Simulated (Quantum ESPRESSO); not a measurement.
## MnAlGe: energy over the lowest, no spin polarisation against volume, fitted and tested on a withheld row

System: MnAlGe, 2 Mn, 2 Al and 2 Ge in the cell, space group P4/nmm. From the study “MnAlGe: magnetism against volume”.

Method: PBE; plane waves with GBRV 1.5 PBE potentials (Quantum ESPRESSO 7.5). Settings shared by all rows: cutoff 544.23 eV, 8×8×8 k-mesh, fermi-dirac occupations, smearing width 0.05 eV.

The table, with one value held back:

| volume (factor) | energy over the lowest, no spin polarisation (meV an atom) |
| --- | --- |
| 0.92 | 112.31 |
| 0.96 | 95.27 |
| 1 | 100.68 |
| 1.04 | ? |
| 1.08 | 161.53 |

**Question.** Choose a law, fit it, and give the withheld energy over the lowest, no spin polarisation (volume = 1.04 factor).

**Law.** Energy against volume follows the Birch–Murnaghan form, which is a polynomial in the Eulerian strain: second order (which fixes B′ at 4), a parabola in t = (V/1)^(−2/3) − 1. In symbols, E = c0 + c1 t + c2 t², with energy over the lowest, no spin polarisation in meV an atom.

**Fit.** Least squares on 4 rows gives c0 = 100.585, c1 = -554.737 and c2 = 13280.5.

```
volume (factor)          t  computed      fit  computed − fit
           0.92   0.057162    112.31  112.269           0.041
           0.96   0.027588     95.27   95.389          -0.119
              1          0    100.68  100.585           0.095
           1.08  -0.050013    161.53  161.548          -0.018
```

The slope vanishes at t = 0.02089, so the minimum lies at V = 1 × (1 + t)^(−3/2) = 0.9695. That is the minimum of this magnetic state alone.

Shape and fractional positions are held, so this modulus can lie above that of a cell free to relax.

**Prediction.** At volume = 1.04 factor, t = -0.025808, so the law predicts 123.747 meV an atom. The computed value is 123.95 meV an atom, 0.203 above the prediction. The row lies between fitted rows, so this is an interpolation.

Measured cost of this study's runs, whether or not they are used above (Quantum ESPRESSO's pw.x, SCF, MnAlGe, 6 atoms, k-mesh 8×8×8, cutoff 544.2 eV), all on 2 MPI ranks of Intel Xeon Platinum 8488C (Sapphire Rapids), shared host:

| level | runs | wall time |
| --- | --- | --- |
| PBE, spin-polarised | 10 | 2.5 to 3.7 min each |
| PBE | 5 | 56 to 72 s each |

[Logs and program files are shortened in this print: banners, set-up blocks, solver, clock and traceback lines can be left out without a mark of their own.]

[Logs are printed without paths, hosts, clocks, repeated set-up lines and the standing remarks that a program may print on its own settings, such as how far it seeks lower states.]

[Hosts, paths, dates, database ids (printed as entryN), source tags and the programs' standing remarks are cut or masked in the printed files.]

[Where a cell is said to come from a database of computed structures, the database is the Materials Project.]
